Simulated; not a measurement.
# Cs2S (Pnma): H_i (bond centre, by S), q = +1, part 2 of 2

How does the lattice of Cs2S (Pnma) respond to H_i (bond centre, by S) at charge +1, and which states lie at the filling edge? The model is a cell of 48 host atoms with 1 H put in.

Plane-wave PAW DFT, LDA; relaxation and single points of a defect supercell at fixed charge in a uniform background.

So far: Set-up; Geometry, LDA.

## Step 3: Levels and charges at this geometry

Level of this step: plane-wave PAW DFT, LDA; single point of a charged defect supercell on the structure relaxed with LDA.

This run also reports how far each state near the gap is spread.

qp1.point/input.yaml reads:

```yaml
crystal:
  checkpoint: "../qp1.relax_smeared.run"
  host: checkpoint
total_charge: 1
basis:
  ecutwfc: 340
  xc_grid: 2
hamiltonian:
  xc: lda
kpoints:
  mp_grid: { grid: [1, 1, 1] }
scf:
  occupations: { method: fermi_dirac, width: 0.01 }
  max_iter: 80
output:
  forces: true
  eigenvalues: true
  charged_corrections:
    epsilon: [4.33, 4.3, 4.49]
    static_epsilon: [10.42, 9.76, 9.45]
    defect_position: [0.256961, 0.48465, 0.477689]
  eigenstates: { localisation: true }
  populations: true
  band_densities: [{ bands: [v1, v1] }, { bands: [c1, c1] }]
  write_density: true
  write_potential: true
  volumetric_format: npy
checkpoint:
  write: "../qp1.point.run"
  compress: false
  write_wavefunctions: false
  write_every: 100000
```

On the command line:

```bash
dft run input.yaml --threads 4 --pin off --max-ram 7536MiB --backend cpu --events-out ev --progress --plain --runs-dir out
```

Numbers of over 12 decimals in the logs are rounded to 6 here.

Output:

```text
[...]
crystal.checkpoint: the structure is that of <dir>, a `relax` run, at its step 15: its result, under lda at a charge of 1 e; 49 atoms read, 0 with a starting moment; no density is read with it (checkpoint.read); crystal.structure_sha256 for this input is
[...]
Crystal: 49 atoms, lattice volume = 1728.459 Å³
Basis set: ecut = 340 eV, 24601 PW (Γ), exchange–correlation on 180×180×180 points (8 copies of the dense FFT grid, shifted against one another)
Bands: 241, of which v1, the nominal top of the filled ones, is band 192 counted from 1 (191 counted from 0)
Symmetry: 1 space group operations
[...]
k-points: 1
[...]
SCF iter   1: F=—  HF=-190144.621823 eV  |F-HF|=—  |Δ(HF+E_count)|=         —  Δρ=4.51e-3  dr2=5.44e-1  ethr=1.77e-3  ⟨swp⟩=9.0  Hψ=1264  notcnv=0  defer=18
[...]
SCF iter   8: F=-190144.425208 eV  HF=-190144.425208 eV  |F-HF|=2.62e-10  |Δ(HF+E_count)|=   2.81e-8  Δρ=7.85e-7  dr2=1.50e-8  ethr=2.60e-11  ⟨swp⟩=20.0  Hψ=2293  notcnv=0
SCF 1 converged in 8 iterations: F = -190144.425208 eV  dr2 = 1.50e-8
[...]
SCF converged after 8 iterations
Free energy (F): -190144.425208 eV
[...]
Internal energy: -190144.425208 eV  (E = F + TS)
E sigma→0 (E₀):  -190144.425208 eV
Fermi energy:    6.819015 eV
[...]
--- Forces (eV/Å), atoms counted from 1 ---
  atom   1  Cs    -0.00036185    -0.00083159     0.00081868
  atom   2  Cs     0.00015816     0.00026180    -0.00003616
  atom   3  Cs     0.00035091    -0.00130305     0.00090686
  [... 6 atoms left out ...]
  atom  10  Cs    -0.00027353    -0.00170737     0.00004941
  [... 1 atom left out ...]
  atom  12  Cs     0.00006724     0.00069515    -0.00011220
  [... 8 atoms left out ...]
  atom  21  Cs    -0.00068992     0.00025543     0.00006033
  [... 6 atoms left out ...]
  atom  28  Cs    -0.00019595     0.00058645    -0.00133147
  [... 1 atom left out ...]
  atom  30  Cs     0.00009254     0.00004123    -0.00175877
  [... 7 atoms left out ...]
  atom  38  S      0.00049002     0.00067443    -0.00400724
  [... 6 atoms left out ...]
  atom  45  S      0.00164525    -0.00023078    -0.00287875
  [... 3 atoms left out ...]
  atom  49  H      0.00204829    -0.00021460     0.00310072
  max |Σ_I F_I| component: 4.77e-6 eV/Å
[...]
F Makov-Payne    = n/a  (the rows are of the electrons' constant alone; dft place-levels tells what screens the charge)
[...]
--- Band table (eV) ---
[...]
--- Löwdin populations: 49 sites ---
  site symbol       q [e]
     0     Cs      8.2166
     1     Cs      8.2221
     2     Cs      8.2165
  [... 6 atoms left out ...]
     9     Cs      8.2198
  [... 1 atom left out ...]
    11     Cs      8.2197
  [... 8 atoms left out ...]
    20     Cs      8.2214
  [... 6 atoms left out ...]
    27     Cs      8.2183
  [... 1 atom left out ...]
    29     Cs      8.2100
  [... 7 atoms left out ...]
    37      S      6.7183
  [... 6 atoms left out ...]
    44      S      7.2095
  [... 3 atoms left out ...]
    48      H      0.9133
  spilling = 0.013004 (of n_electrons = 384.000000)
--- Band densities, each state counted as filled ---
  window                                       electrons  max residual (eV)  cut levels
  bands: [v1, v1]                               2.000000             1.7e-9           0
  bands: [c1, c1]                               2.000000             2.0e-4           0
```

It took 8 s on 4 threads of Intel Xeon Platinum 8488C (Sapphire Rapids), shared host; peak memory 1.4 GiB.

States next to the filling edge at the first k-point, on the run's own zero (eigenstates.tsv). The participation number counts the atoms that a state is spread over, of 49; bands count from 0.

```
spin  band  energy (eV)  occupation  participation  largest share on  share
both   186        5.650        2.00           14.9               S39   0.16
both   187        5.683        2.00           13.8               S46   0.15
both   188        5.692        2.00            9.6               S37   0.21
both   189        5.705        2.00           12.4               S46   0.15
both   190        5.719        2.00           11.2               S41   0.17
both   191        5.745        2.00           17.0               S40   0.10
both   192        7.892        0.00           27.1               H49   0.09
both   193        8.117        0.00           38.6               Cs1   0.05
both   194        8.554        0.00           26.3               S38   0.10
both   195        8.727        0.00           23.8               Cs6   0.11
both   196        8.933        0.00           31.8               Cs3   0.07
```

Under LDA at the zone centre alone, the highest filled state is spread over 17 of 49 atoms, and the lowest empty one, 2.15 eV above it, is spread over 27 of 49 atoms.

Löwdin populations of the atoms near the centre, and their excess over far atoms of the same element, which can also hold differences between inequivalent host sites (the log counts sites from 0):

```
atom  distance from the centre (Å)  electrons  excess
 S38                          1.22      6.718  -0.505
 H49                          1.35      0.913       -
Cs21                          2.13      8.221   0.000
 Cs3                          3.50      8.217  -0.005
 Cs1                          3.51      8.217  -0.005
Cs10                          3.66      8.220  -0.001
Cs12                          3.67      8.220  -0.001
 S45                          3.83      7.210  -0.014
```

Smooth density of the highest filled band in the ab plane at fractional z = 0.478, through the centre, with atoms of Cs and S within 0.45 Å of it.

Ten even steps from '0' (0.00 × 1e-2 Å⁻³) to '9' (3.86 × 1e-2 Å⁻³), each cell a mean:
```
0001221000000000000000000000000000000000
0002694011000000000000000000000000000000
0001353000000000000000000000000000000000
0000000000000000000000000000000000000000
0000000000000000000000000000000000000000
0000000000000000000000000000000000000000
0000000000000000000000000000000000000000
0000000000000000000000000000000000000000
0000000000000000000000000000000000000000
0000000000000000000000000000000000000000
0000000000000000000000000000000000000000
0000000000000000000000000000000000000000
0000000000000000000000013420000000000000
0000000000000000000000127950000000000000
0000000000000000000000013420000000000000
0000000000000000000000000000000000000000
0000000000000000000000000000000000000000
0000000000000000000000000000000000000000
0000000000000000000000000000000000000000
0000000000000000000000000000000000000000
0000000000000000000000000000000000000000
0000000000000000000000000000001110000000
0000000000000000000000000000000100000000
0000000000000000000000000000000000000000
```
Columns run along a (14.0 Å), rows up along b (14.0 Å). Atoms in or near the plane, at fractional coordinates: Cs at (0.15, 0.36), Cs at (0.66, 0.86), S at (0.18, 0.93), S at (0.68, 0.44), S at (0.32, 0.56), S at (0.82, 0.06).

Smooth density of the lowest empty band in the ab plane at fractional z = 0.478, through the centre, with atoms of Cs and S within 0.45 Å of it.

Ten steps, logarithmic in the rise over the least value, from '0' (0.00 × 1e-2 Å⁻³) to '9' (4.75 × 1e-2 Å⁻³), each cell a mean:
```
1000000000000000001122332211110000112221
1000121000000000000122221001001122233221
0000123210000000000122210232210223333211
0000001100001111112233320233310122222100
0000000000133445544444332111100111110000
0000000013456666666554433222111110000000
0011112245677777766654333333322100000000
0001223456677776666531101223322100000000
0001234456666544443213431012211000000000
0012334444443664111024431000000000000000
1122333321467997300000100000000000000000
2222322201578985212221000000000000000111
2222211000123455554432100111100000000011
2222012201346777765432100112100000000011
3331023321355667665431000122100000000012
3332112330234455543210000000000000000123
4443210110012222100000000000000122223334
4443322110000000000000000000001233444444
3333332221100000000000000000112233444444
1101122222100000000000011111111122333433
1231011211000000000000012221100000112221
1332000000000000000000122221001333200110
0000000000000000000011233321002333300110
1000000000000000011122333322100112100111
```
Columns run along a (14.0 Å), rows up along b (14.0 Å). Atoms in or near the plane, at fractional coordinates: Cs at (0.15, 0.36), Cs at (0.66, 0.86), S at (0.18, 0.93), S at (0.68, 0.44), S at (0.32, 0.56), S at (0.82, 0.06).

Electrostatic potential energy in the ab plane at fractional z = 0.478, through the centre, with atoms of Cs and S within 0.45 Å of it. With pseudopotentials it is smooth inside the atoms' cores, unlike the true potential.

Values in eV, 13 rows by 16 columns, each cell a mean:
```
  9   6 -15  -5  10   9   8   8   9   7  -1   0   8   9   9   8
  8   8  -8  -1  10   8   6   7   9   2 -18 -18   1   8   4   2
  8  10  10   9   7   7   8   8   9   7  -5  -6   6   9   7   5
  8   8   8   7   7   7   8   7   5   7   8   7   6   8   9   8
  1   4   8   8   6   7   8   1 -15  -4   7   1 -15  -5   7   6
  1   4   8   8 -15 -16   7   5  -3   3   9   4  -9  -2   7   7
  8   7   7   8  -2  -6   7   9   9   8  -2   5   9   8   9   9
  9   0 -14  -9   6   8   7   7   9   3 -19  -6  10   9   7   8
  8  -2 -17 -14   6   9   6   4   7  10   7   9   9   8   7   8
  8   7   4   5   8  10   9   7   8   9   9   7   6   7   8   8
 -3   4   8   4  -4   3   9   8   5   6   8   8   9   9   9   4
-16  -1   7  -1 -18  -7   7   6  -3   1   8  10  -5  -5   9  -1
  5   8   9   8   3   6   8   8   6   6   9   9 -12 -13   9   8
```
Columns run along a (14.0 Å; values clipped at the 3rd and 97th percentile), rows up along b (14.0 Å). Atoms in or near the plane, at fractional coordinates: Cs at (0.15, 0.36), Cs at (0.66, 0.86), S at (0.18, 0.93), S at (0.68, 0.44), S at (0.32, 0.56), S at (0.82, 0.06).

From the caveats of place-levels on the LDA run of this state at the zone centre alone, each cut to its opening words:

- charge +1: it parts from the run at its places by a charge that spreads by about 2.9 Å along one vector (1.5 Å or more is wide), by its potential at epsilon [4.33, 4.3, [...]
- charge +1: its only k-point is the zone centre, where a defect's energies can be off by tenths of an eV or more
- charge +1: its displacements don't fall off away from the defect: farther atoms stand 0.059 Å off the host's places

## Step 4: Results

```yaml
charge: +1
total_moment: none, the run has no spin polarisation
energy_gained_in_the_first_finished_relaxation_of_this_state_as_set_up: 0.91 eV, from the start as set up
largest_displacement_from_the_places_given_at_the_start: 1.35 Å
neighbours_of_h49: S 1.37, Cs 2.98, Cs 2.98, Cs 3.00, S 3.31, Cs 3.52, Cs 3.58 Å
highest_filled_state_at_the_first_k_point: spread over 17 of 49 atoms
lowest_empty_state_at_the_first_k_point: 2.15 eV above it, spread over 27 of 49 atoms
```

At charge +1 the cell relaxes by 0.91 eV from its start (a figure that depends in part on that start) in its first finished relaxation; after the last one (LDA) atoms stand up to 1.35 Å from the places given at the start; at the first k-point the highest filled state is spread over 17 of 49 atoms and the lowest empty one lies 2.15 eV above it. place-levels (LDA) holds charge +1 at 0 μB. The energy fell by 0.911 eV from the randomly displaced start; against the sites as typed, H49 ends farthest off, by 1.35 Å, once the mean shift is taken out. H49 ends 1.35 Å from where it was put, so the defect's name tells the start alone. Against a neutral run at the same places, place-levels reads the difference in charge as wide (2.91 Å where it is widest against the cell, wide from 1.52 Å); the carrier so read can be that of either run. Limits: sampling at the zone centre alone can move energies of charged and open-shell states by tenths of an eV or more in cells of this size; LDA makes the gap too small and tends to spread out bound carriers; spin–orbit coupling, which can matter with heavy atoms, is left out.

[Logs are printed without paths, hosts, clocks, repeated set-up lines and the standing remarks that a program may print on its own settings, such as how far it seeks lower states.]

[Hosts, paths, dates, database ids (printed as entryN), source tags and the programs' standing remarks are cut or masked in the printed files.]

[A defect's name tells the site on which it was built; relaxed atoms can leave that site.]

[For some hosts the program warned that the k-mesh of the response run may be too coarse for force constants and the static dielectric constant; such warnings are not shown here.]
